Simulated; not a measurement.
# The transverse T2 Raman line of 3C-SiC as a pressure gauge: Grüneisen parameter, shift per GPa and strong compression

Films of cubic silicon carbide grown on silicon carry stress from the mismatch of lattice and thermal expansion, and a Raman spectrum is a quick way to look for it. To turn a line shift into a pressure, one needs the shift for each GPa. We derive it for the transverse T2 mode of the zinc-blende crystal, ask what pressure a shift of 2 cm⁻¹ stands for, and see whether data taken near rest still give the frequency when the volume has shrunk by 8 %.

## From volume to frequency

Under hydrostatic pressure a zinc-blende crystal stays cubic, and symmetry fixes its atomic positions. If temperature is left out, the volume alone determines both the frequency $\omega$ and the pressure $P$. With $L=\ln(V/V_0)$, where $V_0$ is the volume at rest, we define

$$\gamma=-\frac{\mathrm d\ln\omega}{\mathrm dL},\qquad B=-\frac{\mathrm dP}{\mathrm dL}.$$

The chain rule gives the gauge:

$$\frac{\mathrm d\omega}{\mathrm dP}=\omega\,\frac{\mathrm d\ln\omega/\mathrm dL}{\mathrm dP/\mathrm dL}=\frac{\gamma\,\omega}{B}.$$

**Slopes from three volumes.** Let $f$ be $\ln\omega$ or $P$, known at $L_-<0$, at $0$ and at $L_+>0$. Expanding about rest and subtracting,

$$\frac{f(L_+)-f(L_-)}{L_+-L_-}=f'(0)+\tfrac12 f''(0)\,(L_++L_-)+\dots$$

The second term nearly vanishes because the two steps are almost equal. What remains is of second order in the step, and we neglect it.

**Finite compression.** Integrating the definition of $\gamma$ from rest,

$$\ln\frac{\omega}{\omega_0}=-\int_0^L\gamma\,\mathrm dL'.$$

If $\gamma$ is constant, this is a power law:

$$\omega=\omega_0\left(\frac{V}{V_0}\right)^{-\gamma}.$$

If it drifts as $\gamma+\gamma' L'$, the integral gains a quadratic term:

$$\ln\omega=\ln\omega_0-\gamma L-\tfrac12\gamma' L^2.$$

**The linear gauge.** Keeping $\mathrm d\omega/\mathrm dP$ at its rest value gives $\omega=\omega_0+(\mathrm d\omega/\mathrm dP)\,P$. To see what this drops, we differentiate the gauge once more at constant $\gamma$, writing $B'=\mathrm dB/\mathrm dP$:

$$\frac{\mathrm d^2\omega}{\mathrm dP^2}=\frac{\gamma}{B}\frac{\mathrm d\omega}{\mathrm dP}-\frac{\gamma\omega}{B^2}B'=\frac{\gamma\omega}{B^2}\,(\gamma-B').$$

In most solids $B'$ is roughly 4 and exceeds $\gamma$. The true curve then bends below the straight line.

## The slopes at rest

| quantity | symbol | value | unit | origin |
| --- | --- | --- | --- | --- |
| volume ratio of the withheld run | $V^*/V_0$ | 0.92 | – | imposed in the run |
| its pressure | $P^*$ | 22.50 | GPa | computed [1] |
| shift read from a spectrum | $\Delta\omega$ | 2 | cm⁻¹ | chosen condition |

[1] Computed: unnamed code, plane waves and PAW, LDA, linear response at the zone centre, on cells relaxed at the same level.

Frequency and pressure near rest (shape and atoms relaxed at each volume) (computed: unnamed code, plane waves and PAW, LDA, linear response at the zone centre, on cells relaxed at the same level):

| V/V₀ | ln(V/V₀) | P (GPa) | ω (cm⁻¹) | ln ω |
| --- | --- | --- | --- | --- |
| 0.98 | −0.02020 | 4.831 | 816.40 | 6.70490 |
| 1.00 | 0.00000 | 0.000 | 797.81 | 6.68187 |
| 1.02 | 0.01980 | −4.382 | 779.97 | 6.65926 |

The outer rows of the table give the mode Grüneisen parameter,

$$\gamma=-\frac{6.65926-6.70490}{0.01980-(-0.02020)}=1.141,$$

and the bulk modulus,

$$B_0=-\frac{-4.382-4.831}{0.01980-(-0.02020)}\ \text{GPa}=230.3\ \text{GPa}.$$

Since $\gamma$ has no unit, the gauge comes out in wavenumbers per GPa:

$$\frac{\mathrm d\omega}{\mathrm dP}=\frac{1.141\times797.81\ \text{cm}^{-1}}{230.3\ \text{GPa}}=3.95\ \text{cm}^{-1}/\text{GPa}.$$

A small upward shift of 2 cm⁻¹ therefore stands for a pressure of

$$P=\frac{\Delta\omega}{\mathrm d\omega/\mathrm dP}=\frac{2\ \text{cm}^{-1}}{3.95\ \text{cm}^{-1}/\text{GPa}}=0.506\ \text{GPa}.$$

A downward shift of the same size means an equal mean tension.

## The drift of γ

One-sided differences give $\gamma$ on the compressed and the expanded side:

$$\gamma_-=-\frac{6.68187-6.70490}{0-(-0.02020)}=1.140,\qquad \gamma_+=-\frac{6.65926-6.68187}{0.01980-0}=1.142.$$

Each belongs to the middle of its interval, and the two middles lie half the full span apart:

$$\gamma'=\frac{1.142-1.140}{(0.01980-(-0.02020))/2}=0.10.$$

Rounding of the two values of $\gamma$ alone can move this by 0.05, so the drift is small, and these three volumes fix its size only roughly.

## Strong compression

At $V^*/V_0=0.92$ we have $L=\ln 0.92=-0.08338$. Constant $\gamma$ gives

$$\omega^*_{(1)}=797.81\times0.92^{-1.141}\ \text{cm}^{-1}=877.4\ \text{cm}^{-1}.$$

For the drift we need $L^2=0.006952$ and $\tfrac12\gamma' L^2=3.476\times10^{-4}$:

$$\omega^*_{(2)}=797.81\times\exp\left(1.141\times0.08338-3.476\times10^{-4}\right)\ \text{cm}^{-1}=877.1\ \text{cm}^{-1}.$$

The linear gauge uses the pressure of the compressed crystal instead of its volume:

$$\omega^*_{(3)}=(797.81+3.95\times22.50)\ \text{cm}^{-1}=886.7\ \text{cm}^{-1}.$$

Subtracting $\omega_0=797.81$ cm⁻¹ leaves shifts of 79.6, 79.3 and 88.9 cm⁻¹.

| step | symbol | value | unit |
| --- | --- | --- | --- |
| mode Grüneisen parameter at rest | $\gamma$ | 1.141 | – |
| bulk modulus at rest | $B_0$ | 230.3 | GPa |
| shift for each GPa | $\mathrm d\omega/\mathrm dP$ | 3.95 | cm⁻¹/GPa |
| γ on the compressed side | $\gamma_-$ | 1.140 | – |
| γ on the expanded side | $\gamma_+$ | 1.142 | – |
| drift of γ with ln V | $\gamma'$ | 0.10 | – |
| frequency at constant γ | $\omega^*_{(1)}$ | 877.4 | cm⁻¹ |
| frequency with the drift of γ | $\omega^*_{(2)}$ | 877.1 | cm⁻¹ |
| frequency from the linear gauge | $\omega^*_{(3)}$ | 886.7 | cm⁻¹ |
| mean pressure that this shift stands for | $P$ | 0.506 | GPa |
| shift from rest, constant γ | $\Delta\omega_{(1)}$ | 79.6 | cm⁻¹ |
| shift from rest, γ with its drift | $\Delta\omega_{(2)}$ | 79.3 | cm⁻¹ |
| shift from rest, linear gauge | $\Delta\omega_{(3)}$ | 88.9 | cm⁻¹ |

| quantity | by hand | reference | unit | hand value less reference |
| --- | --- | --- | --- | --- |
| frequency at V/V₀ = 0.92, constant γ | 877.4 | 877.0 (a) | cm⁻¹ | +0.40 (+0.0 %) |
| frequency at V/V₀ = 0.92, γ with its drift | 877.1 | 877.0 (a) | cm⁻¹ | +0.10 (+0.0 %) |
| frequency at V/V₀ = 0.92, linear in pressure | 886.7 | 877.0 (a) | cm⁻¹ | +9.7 (+1.1 %) |
| shift from rest, constant γ | 79.6 | 79.2 (a) | cm⁻¹ | +0.40 (+0.5 %) |
| frequency at rest, against measurement (context) | 797.81 | 796 (b) | cm⁻¹ | +1.8 (+0.2 %) |

(a) Full calculation of the withheld run, as in [1].

(b) Measured: "Insight into the structural, elastic and electronic properties of a new orthorhombic 6O-SiC polytype" (2020, PubMed Central 7200658); 300 K; micro-Raman, 532 nm; natural grain in siliceous breccia; natural crystal in rock pores.

## How far the gauge can be trusted

The reference for the compressed crystal is a separate linear-response calculation in LDA, the same level as the input. It tests the extrapolation, not LDA itself. The constant-$\gamma$ law meets its shift within half a per cent, so it suffices wherever an error of that size is acceptable. The drift is real all the same. The series also holds further volumes, compressed and expanded, which the tables here leave out. Across the series $\gamma$ rises with volume. At each of the further volumes outside the range used for the slopes, the law with the drift comes closer to the full calculation than constant $\gamma$ does. It is therefore the better law, though the gain is small: $0.40-0.10=0.30$ cm⁻¹ at $V/V_0=0.92$, and more under stronger compression. What the three volumes near rest leave uncertain is the exact size of $\gamma'$.

The linear gauge overshoots the shift by 12 %, and the data show why. The mean modulus over the whole compression is $22.50/0.08338\approx270$ GPa, well above the value at rest. Using the rest value overstates the logarithmic compression by about 17 %. The straight line also misses the exponential growth of $\omega$ with compression, which takes back about 5 %. Read backwards, the linear gauge would assign the reference shift of 79.2 cm⁻¹ a pressure of only about 20 GPa instead of 22.5 GPa. To leading order this relative error grows in proportion to $P$, so at half a GPa it is only about 0.3 %.

For large shifts it is better to find the volume from the power law and then the pressure from an equation of state. The zinc-blende structure is known to survive well beyond the pressure used here.

For the small shift, the spectrum matters more than the formula. A reading error of half a wavenumber is worth about 0.13 GPa, while the few per cent by which LDA commonly misses a bulk modulus change the answer by only about 0.02 GPa.

The zero of the scale needs equal care. The computed rest frequency lies 1.8 cm⁻¹ above the measured one, which the gauge would read as nearly half a GPa. That measurement was made at 300 K on a natural grain in rock, which may itself be strained. It comes from a study of another polytype, and SiC polytypes share a transverse line near this position. The calculation, for its part, is harmonic and at the static LDA volume. A stress measurement should therefore start from the line of an unstressed piece of the same material, not from a computed frequency.

In a film, the stress also has shear parts, which split the mode and shift its components by other coefficients. A single line then no longer gives the mean pressure directly. Laser heating lowers the frequency and can hide compression. In backscattering from a (001) face, the selection rules suppress the transverse line and show the longitudinal one, to which the coefficient found here does not apply.

## The longitudinal partner

The longitudinal line lies higher and obeys the same law with its own Grüneisen parameter. Its separation from the transverse line comes from the electric field that the vibrating ions set up. In the full calculation this separation widens under compression: the effective charges grow slightly, the electronic screening weakens, and the ions sit more densely.

Measured cost of this study's runs, whether or not they are used above (LDA, SiC, 2 atoms, cutoff 420 eV), all on 4 threads of Arm Neoverse V1, shared host:

| run | k-mesh | runs | wall time |
| --- | --- | --- | --- |
| cell relaxation | 10×10×10 | 1 | 2 s |
| cell relaxation | 12×12×12 | 1 | 2.1 s |
| DFPT phonons and Raman tensors | 12×12×12 | 1 | 29 s |
| SCF | 12×12×12 | 9 | 0.59 to 0.64 s each |
| DFPT phonons | 12×12×12 | 9 | 9.4 to 11 s each |

[Starting structures of one or more of these runs were taken from the Crystallography Open Database.]
